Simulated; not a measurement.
**How MnAs absorbs and reflects light**

Aim: the dielectric function of MnAs, and the optical constants that follow from it. The cell comes from an older database entry, whose edges can differ from later determinations, mostly by under a per cent.

Method: DFT, PBE, plane-wave PAW, default files, scalar-relativistic, independent-particle optical response without local fields.

The database entry behind the starting cell differs from later determinations by our own check (0.1 to 0.3 % short, probably kX units), so it need not match the best structure at ambient conditions.

## Step 1: Set-up

It takes space group P6_3/mmc (No. 194, hexagonal). Conventional cell: a = 3.710 Å, b = 3.710 Å, c = 5.691 Å, α = 90.00°, β = 90.00°, γ = 120.00°. As has 6 Mn at 2.57 Å nearest. Mn has 6 As at 2.57 Å and 2 Mn at 2.85 Å nearest. Farther neighbours are not listed.

## Step 2: Ground state and bands

The self-consistent density comes first; it also tells whether there is a gap, which decides the occupations and the need for a Drude term.

This step: DFT, PBE, plane-wave PAW, default files, scalar-relativistic, ground state.

File input.yaml:

```yaml
crystal:
  lattice:
    - [3.71, 0.0, 0.0]
    - [-1.855, 3.212954248, 0.0]
    - [0.0, 0.0, 5.691]
  atoms:
    - { symbol: As, position: [0.6666666667, 0.3333333333, 0.75] }
    - { symbol: As, position: [0.3333333333, 0.6666666667, 0.25] }
    - { symbol: Mn, position: [0.0, 0.0, 0.5], spin: 4.0 }
    - { symbol: Mn, position: [0.0, 0.0, 0.0], spin: 4.0 }
magnetization:
  spin_polarized: true
kpoints:
  mp_grid: { grid: [7, 7, 4] }
  band_path:
    path:
      - [[0.0, 0.0, 0.0], [0.5, 0.0, 0.0], [0.33333333, 0.33333333, 0.0], [0.0, 0.0, 0.0], [0.0, 0.0, 0.5], [0.5, 0.0, 0.5], [0.33333333, 0.33333333, 0.5], [0.0, 0.0, 0.5]]
      - [[0.5, 0.0, 0.5], [0.5, 0.0, 0.0]]
      - [[0.33333333, 0.33333333, 0.0], [0.33333333, 0.33333333, 0.5]]
    npoints: 6
scf:
  occupations: { method: fermi_dirac, width: 0.05 }
  n_extra_bands: 12
hamiltonian:
  xc: pbe
  pseudopotentials: { kind: paw }
output:
  forces: true
  stress: true
  populations: true
  write_bands: true
  write_density: true
  write_potential: true
  elf: true
  volumetric_format: npy
```

Started as:

```bash
$ dft run input.yaml --threads 4 --pin off --max-ram 8192MiB --backend cpu --events-out ev --progress --plain --runs-dir out
```

Numbers of over 12 decimals in the logs are rounded to 6 here.

Output:

```text
scf.n_extra_bands = 12 over 30 filled bands (N_el = 60.0): the run solves 42 bands
Engine: dft, x86_64-unknown-linux-gnu
Pseudopotentials: kind: paw
Pseudopotential: As, paw, valence charge 15, recommended cutoff 420 eV (normal), As.paw
Pseudopotential: Mn, paw, valence charge 15, recommended cutoff 420 eV (normal), Mn.paw
Functional definition: PBE
  parameter kappa = 0.804
  parameter beta = 0.066725
  exchange = pbe_x(kappa = kappa, mu = beta*pi^2/3)
  correlation = pbe_c(beta = beta)
Crystal: 4 atoms, lattice volume = 67.837 Å³
Basis set: ecut = 420 eV, 1339 PW (Γ), exchange–correlation on 50×50×80 points (8 copies of the dense FFT grid, shifted against one another)
Bands: 42, of which v1, the nominal top of the filled ones, is band 30 counted from 1 (29 counted from 0)
Symmetry: 24 space group operations
Space group: P63/mmc (ITA 194), of the structure as read, at distance tolerance 4.1e-5 Å
Magnetic group: BNS 194.263 (UNI 1493), of the structure as read, at distance tolerance 4.1e-5 Å
k-points: 24 of 196
Non-local potential: As, projectors of the file, l = 0: 2, l = 1: 2, l = 2: 3, l = 3: 1
Non-local potential: Mn, projectors of the file, l = 0: 3, l = 1: 2, l = 2: 3, l = 3: 1
PAW form: soft (Blöchl's): semilocal exchange-correlation on the pseudo side does not see the compensation charge
PAW one-centre angular grid: As, 590 points (default); XC on 64 Gauss nodes
PAW one-centre angular grid: Mn, 590 points (default); XC on 64 Gauss nodes
Initial density: superposition of atomic densities (chi_scale 0.1, normalization cell)
Starting moments: Σ|m| = 8 μB on 2 of 4 sites
Initial wavefunctions: pseudopotential atomic-orbital guess
Functional: x = pbe(κ = 0.804, μ = 0.219515), c = pbe(β = 0.066725)
iter 1 solved again at ethr=8.40e-4 eV; its pass at ethr=3.10e-3 eV (dr2=5.04e-1 eV) is discarded
SCF iter   1: F=—  HF=-17509.953457 eV  |F-HF|=—  |Δ(HF+E_count)|=         —  Δρ=3.65e-2 (↑3.65e-2 ↓2.50e-2)  dr2=5.07e-1  dr2_m=4.68e-1  M=6.517 μB ∫|m|=7.122 μB  β_m=0.30  ethr=8.40e-4  ⟨swp⟩=1.5  Hψ=9172  notcnv=0
Mixer restart at iter 1: flushing history
preconditioner: auto → Kerker (q_TF=auto, 2.673 Å⁻¹)  [metal: Δε(μ)=0.059 eV  Ē_g=8.786 eV  σ=0.050 eV  W_gap=0.28  n_scr=22 (ndim 8)  ℏωp=22.1 eV  f_vac=0.000  D(μ)=1.79/eV (n_scr^D=8)]
spin=Collinear: Kerker preconditioning applied to the charge; magnetization (m = ρ↑ − ρ↓) channel mixes plain (no charge-response kernel on spin).
SCF iter   2: F=—  HF=-17509.949084 eV  |F-HF|=—  |Δ(HF+E_count)|=   4.37e-3  Δρ=2.17e-2 (↑1.71e-2 ↓2.17e-2)  dr2=2.36e-1  dr2_m=1.73e-1  M=6.521 μB ∫|m|=7.189 μB  β_m=0.48  ethr=8.40e-4  ⟨swp⟩=2.0  Hψ=2573  notcnv=0
SCF iter   3: F=—  HF=-17510.428637 eV  |F-HF|=—  |Δ(HF+E_count)|=         —  Δρ=1.79e-2 (↑7.30e-3 ↓1.79e-2)  dr2=3.31e-1  dr2_m=6.17e-2  M=6.368 μB ∫|m|=7.128 μB  β_m=0.48  ethr=3.94e-4  ⟨swp⟩=2.1  Hψ=2854  notcnv=0  defer=4
Mixer restart at iter 3: flushing history
SCF iter   4: F=—  HF=-17510.710946 eV  |F-HF|=—  |Δ(HF+E_count)|=   2.82e-1  Δρ=1.15e-2 (↑5.98e-3 ↓1.15e-2)  dr2=1.58e-1  dr2_m=3.20e-2  M=6.336 μB ∫|m|=7.086 μB  β_m=0.74  ethr=3.94e-4  ⟨swp⟩=2.0  Hψ=2894  notcnv=0  defer=120
SCF iter   5: F=—  HF=-17510.804170 eV  |F-HF|=—  |Δ(HF+E_count)|=   9.32e-2  Δρ=3.15e-3 (↑3.15e-3 ↓1.87e-3)  dr2=2.77e-2  dr2_m=5.15e-4  M=6.307 μB ∫|m|=7.053 μB  β_m=0.69  ethr=2.63e-4  ⟨swp⟩=2.1  Hψ=2952  notcnv=0  defer=135
SCF iter   6: F=—  HF=-17510.790489 eV  |F-HF|=—  |Δ(HF+E_count)|=   1.37e-2  Δρ=2.48e-3 (↑2.48e-3 ↓2.45e-3)  dr2=1.06e-2  dr2_m=1.35e-4  M=6.300 μB ∫|m|=7.034 μB  β_m=0.85  ethr=4.62e-5  ⟨swp⟩=2.5  Hψ=3600  notcnv=0  defer=137
SCF iter   7: F=—  HF=-17510.801348 eV  |F-HF|=—  |Δ(HF+E_count)|=   1.09e-2  Δρ=1.61e-3 (↑9.99e-4 ↓1.61e-3)  dr2=3.52e-3  dr2_m=1.68e-4  M=6.318 μB ∫|m|=7.057 μB  β_m=0.92  ethr=1.77e-5  ⟨swp⟩=2.0  Hψ=2770  notcnv=0  defer=155
SCF iter   8: F=—  HF=-17510.803108 eV  |F-HF|=—  |Δ(HF+E_count)|=   1.76e-3  Δρ=6.83e-4 (↑6.83e-4 ↓3.51e-4)  dr2=8.15e-4  dr2_m=2.29e-5  M=6.328 μB ∫|m|=7.073 μB  β_m=0.96  ethr=5.86e-6  ⟨swp⟩=2.0  Hψ=3778  notcnv=0  defer=152
SCF iter   9: F=—  HF=-17510.803061 eV  |F-HF|=—  |Δ(HF+E_count)|=   4.74e-5  Δρ=2.89e-4 (↑2.89e-4 ↓1.40e-4)  dr2=1.41e-4  dr2_m=4.77e-6  M=6.328 μB ∫|m|=7.073 μB  β_m=0.81  ethr=1.36e-6  ⟨swp⟩=2.0  Hψ=2558  notcnv=0  defer=156
SCF iter  10: F=—  HF=-17510.803030 eV  |F-HF|=—  |Δ(HF+E_count)|=   3.06e-5  Δρ=4.41e-5 (↑4.41e-5 ↓3.58e-5)  dr2=3.95e-6  dr2_m=2.15e-7  M=6.327 μB ∫|m|=7.071 μB  β_m=0.90  ethr=2.36e-7  ⟨swp⟩=2.0  Hψ=3082  notcnv=0  defer=156
SCF iter  11: F=—  HF=-17510.803034 eV  |F-HF|=—  |Δ(HF+E_count)|=   3.57e-6  Δρ=3.31e-5 (↑2.19e-5 ↓3.31e-5)  dr2=2.48e-6  dr2_m=2.61e-8  M=6.327 μB ∫|m|=7.071 μB  β_m=0.95  ethr=6.59e-9  ⟨swp⟩=2.0  Hψ=2594  notcnv=0  defer=156
SCF iter  12: F=—  HF=-17510.803034 eV  |F-HF|=—  |Δ(HF+E_count)|=   2.34e-7  Δρ=3.44e-6 (↑3.44e-6 ↓3.19e-6)  dr2=2.48e-8  dr2_m=1.65e-9  M=6.327 μB ∫|m|=7.071 μB  β_m=0.98  ethr=4.13e-9  ⟨swp⟩=2.0  Hψ=2466  notcnv=0  defer=156
SCF iter  13: F=—  HF=-17510.803034 eV  |F-HF|=—  |Δ(HF+E_count)|=   2.44e-8  Δρ=4.42e-6 (↑4.12e-6 ↓4.42e-6)  dr2=4.96e-8  dr2_m=1.00e-10  M=6.327 μB ∫|m|=7.071 μB  β_m=0.98  ethr=4.14e-11  ⟨swp⟩=2.0  Hψ=3313  notcnv=0  defer=156
SCF iter  14: F=-17510.803034 eV  HF=-17510.803034 eV  |F-HF|=3.65e-9  |Δ(HF+E_count)|=   1.04e-9  Δρ=1.37e-6 (↑9.72e-7 ↓1.37e-6)  dr2=4.30e-9  dr2_m=3.50e-11  M=6.327 μB ∫|m|=7.071 μB  ethr=4.14e-11  ⟨swp⟩=9.3  Hψ=11371  notcnv=0
SCF 1 converged in 14 iterations: F = -17510.803034 eV  dr2 = 4.30e-9
  greatest PAW one-centre occupation: 1.002 electrons in one spin orbital (limit 2), on the Mn atom at site 2 (counted from 0), in its partial waves of l = 1
NSCF: frozen V_eff on 57 k-points
SCF converged after 14 iterations
Magnetization: 6.3269 μB (33.1635 up, 26.8365 down)
Absolute magnetization: 7.0688 μB (∫|ρ↑−ρ↓|, with the PAW one-centre terms)
Spin contamination: 0.2522 ħ² per cell (⟨S²⟩ above its minimum at these occupations)
Per-site moments (μB) at R_I (Å): [(-0.121621, 1.060715), (-0.121621, 1.060715), (3.173213, 1.060715), (3.173213, 1.060715)]
Free energy (F): -17510.803034 eV
Harris-Foulkes:  -17510.803034 eV  (|F-HF|=3.65e-9)
Internal energy: -17510.784562 eV  (E = F + TS)
E sigma→0 (E₀):  -17510.793798 eV
Entropy (-TS):   -0.018473 eV (-4.618 meV/atom)
Fermi energy:    13.289940 eV
--- Per-component energies (eV) ---
  E_band       = -915.333862
  E_kinetic    = 812.893471
  E_local      = -7130.221562  (includes V_loc(G=0)·N_el)
  E_nonlocal   = -847.629578
  E_hartree    = 3421.110622
  E_xc         = -384.110674
  E_vxc        = -447.394015  (∫ρ·V_xc dr)
  E_paw        = -6278.069972  (= ΣΔE_a)
  E_vpaw       = -145.207613  (= ΣTr[D̂ρ^β])
  E_aug_tail   = -0.000006  (compensation charges beyond the density's cutoff)
  E_ewald      = -7104.756863
  E_smearing   = -0.018473  (= −TS)
  E_closure    = -0.000000  (closes the sum)
  Σ components = -17510.803034   (vs F -17510.803034, Δ=0.00e0)
--- Forces (eV/Å), atoms counted from 1 ---
  atom   1  As     0.00000000     0.00000000     0.00000000
  atom   2  As     0.00000000    -0.00000000    -0.00000000
  atom   3  Mn     0.00000000    -0.00000000     0.00000000
  atom   4  Mn     0.00000000     0.00000000     0.00000000
  max |Σ_I F_I| component: 2.63e-31 eV/Å
--- Stress (GPa, compression-positive) ---
       -2.396075       0.000000       0.000000
       -0.000000      -2.396075      -0.000000
        0.000000      -0.000000      -4.890235
  P = ⅓ Tr σ = -3.2275 GPa (-32.275 kbar)
--- Band table (eV; the first three rows and the last of 48) ---
  k-point 0 ↑: bands = [... 26 lower, 10.5617, 10.5617, 11.4399, 11.4399, 12.7955, 13.8414, 13.8414, 14.7730, ... 8 higher]
  k-point 1 ↑: bands = [... 26 lower, 10.4458, 10.4458, 11.1383, 11.1383, 12.4867, 13.4767, 14.3879, 14.3879, ... 8 higher]
  k-point 2 ↑: bands = [... 26 lower, 10.7315, 10.7315, 10.7315, 10.7315, 12.2386, 12.2386, 15.3144, 15.3144, ... 8 higher]
  k-point 23 ↓: bands = [... 26 lower, 13.6248, 13.6248, 14.0438, 14.0438, 14.3542, 14.3542, 14.8869, 14.8869, ... 8 higher]
--- Löwdin populations: 4 sites ---
  site symbol       q [e]    m [muB]
     0     As     15.5628    -0.2108
     1     As     15.5628    -0.2108
     2     Mn     14.2883     3.3689
     3     Mn     14.2883     3.3689
  spilling = 0.004963 (of n_electrons = 60.000000)
```

Elapsed: 13 s, on 4 threads of Intel Xeon at 2.50GHz (Skylake/Cascade Lake), shared host; peak memory 0.51 GiB.

Reading the cycles: dr2 is the Hartree energy of the density residual (eV), the measure of convergence; HF is the Harris–Foulkes estimate of the energy, which meets the free energy F at convergence.

Numbers from this step:

* free energy: -17510.8030 eV
* Fermi energy: 13.29 eV
* magnetization: 6.327 μB
* absolute magnetization: 7.069 μB
* site moments: -0.1216, -0.1216, 3.173, 3.173 μB
* electrons: 60
* symmetry operations: 24
* pressure: -3.227 GPa
* volume: 67.84 Å³
* gap on the path: 0 eV

There are states at the Fermi level within the smearing, so the occupations stay smeared and the carriers get a Drude term. The cell is left with a pressure of -3.2 GPa, as it stands unrelaxed at this level.

Both spins together. The electronic bands at the labelled points (eV, zero at the Fermi level; # counts the bands kept):

| point | #21 | #22 | #23 | #24 | #25 | #26 | #27 | #28 |
| --- | --- | --- | --- | --- | --- | --- | --- | --- |
| Γ | -0.11 | 0.02 | 0.02 | 0.51 | 0.51 | 0.55 | 0.55 | 1.30 |
| halfway | -1.44 | -0.99 | -0.69 | -0.56 | 0.35 | 0.49 | 0.77 | 1.08 |
| M | -2.05 | -1.90 | -1.64 | -1.30 | -0.56 | 0.68 | 0.76 | 0.80 |
| halfway | -1.98 | -1.66 | -1.60 | -0.37 | -0.09 | 0.72 | 0.79 | 0.79 |
| K | -2.05 | -1.68 | -0.46 | -0.46 | -0.02 | 0.26 | 0.26 | 0.70 |
| halfway | -1.79 | -1.09 | -0.73 | -0.64 | 0.46 | 0.90 | 1.07 | 1.13 |
| Γ | -0.11 | 0.02 | 0.02 | 0.51 | 0.51 | 0.55 | 0.55 | 1.30 |
| halfway | -0.80 | 0.04 | 0.04 | 0.19 | 0.53 | 0.86 | 0.86 | 1.10 |
| A | -1.05 | -1.05 | 0.43 | 0.43 | 0.43 | 0.43 | 0.75 | 0.75 |
| halfway | -0.82 | -0.82 | 0.00 | 0.00 | 0.37 | 0.37 | 0.56 | 0.56 |
| L | -1.94 | -1.94 | -0.06 | -0.06 | 0.47 | 0.47 | 0.97 | 0.97 |
| halfway | -1.98 | -1.98 | -0.75 | -0.75 | 0.18 | 0.18 | 0.90 | 0.90 |
| H | -1.54 | -1.54 | -1.50 | -1.50 | 0.49 | 0.49 | 0.58 | 0.58 |
| halfway | -0.65 | -0.65 | -0.52 | -0.52 | 0.11 | 0.11 | 0.50 | 0.50 |
| A | -1.05 | -1.05 | 0.43 | 0.43 | 0.43 | 0.43 | 0.75 | 0.75 |
| jump to L | -1.94 | -1.94 | -0.06 | -0.06 | 0.47 | 0.47 | 0.97 | 0.97 |
| halfway | -2.06 | -1.75 | -0.92 | -0.89 | -0.01 | 0.60 | 0.86 | 0.89 |
| M | -2.05 | -1.90 | -1.64 | -1.30 | -0.56 | 0.68 | 0.76 | 0.80 |
| jump to K | -2.05 | -1.68 | -0.46 | -0.46 | -0.02 | 0.26 | 0.26 | 0.70 |
| halfway | -1.85 | -1.82 | -1.05 | -1.05 | 0.15 | 0.61 | 0.61 | 0.98 |
| H | -1.54 | -1.54 | -1.50 | -1.50 | 0.49 | 0.49 | 0.58 | 0.58 |

Spin density in the ac plane at fractional y = 0.000, with atoms of Mn within 0.2 Å of it.

Ten even steps from '0' (0.0 e/Å³) to '9' (5.9 e/Å³), each cell a mean:
```
74100000000025
21000000000001
00000000000000
00000000000000
00000000000000
00000000000000
00000000000000
00000000000000
32000000000012
85100000000026
95200000000026
42100000000013
10000000000001
00000000000000
00000000000000
00000000000000
00000000000000
00000000000000
11000000000001
53100000000014
96200000000027
```
Atoms in or near the plane, at fractional coordinates: Mn at (0.00, 0.50), Mn at (0.00, 0.00).

Electrostatic potential energy in the ac plane at fractional y = 0.000, with atoms of Mn within 0.2 Å of it. With pseudopotentials it is smooth inside the atoms' cores, unlike the true potential.

Values in eV, 21 rows by 14 columns, each cell a mean:
```
-41 -39 -27  -3   9  13  15  15  15  13   8 -10 -31 -40
-33 -28 -14   4  11  13  14  14  14  13  10  -1 -18 -30
-11  -6   3  10  12  13  12  12  13  13  12   8   0  -8
  8   9  11  13  13  12  10  10  11  12  13  12  11   9
 12  13  13  14  13  11   9   8   9  12  13  14  13  13
 12  12  13  14  13  11   9   8  10  12  13  14  13  12
  5   7  10  12  13  12  11  10  11  12  13  12   9   6
-15 -10   0   9  12  13  13  13  13  13  12   7  -2 -12
-37 -32 -18   2  10  13  14  14  14  13   9  -4 -22 -34
-42 -40 -28  -4   9  13  15  15  15  13   8 -12 -32 -41
-42 -40 -30  -5   9  13  15  15  15  13   7 -13 -34 -41
-39 -35 -21   1  10  13  14  15  14  13   9  -6 -25 -36
-24 -18  -6   7  11  13  13  13  13  13  11   4  -9 -20
  1   4   8  12  13  12  11  11  12  12  13  11   7   3
 11  12  13  13  13  11   9   9  10  12  13  13  12  11
 13  13  14  14  13  11   9   8   9  12  13  14  14  13
  9  10  12  13  13  12  10   9  10  12  13  13  12  10
 -4   0   6  11  12  13  12  12  12  13  12  10   5  -1
-28 -23  -9   6  11  13  14  14  14  13  11   2 -13 -25
-40 -37 -24  -1  10  13  15  15  14  13   8  -8 -29 -39
-42 -41 -30  -5   9  13  15  15  15  12   7 -14 -34 -41
```
Atoms in or near the plane, at fractional coordinates: Mn at (0.00, 0.50), Mn at (0.00, 0.00).

[end of part 1 of 2]

[Logs are printed without paths, hosts, clocks, repeated set-up lines and the standing remarks that a program may print on its own settings, such as how far it seeks lower states.]

[Hosts, paths, dates, database ids (printed as entryN), source tags and the programs' standing remarks are cut or masked in the printed files.]
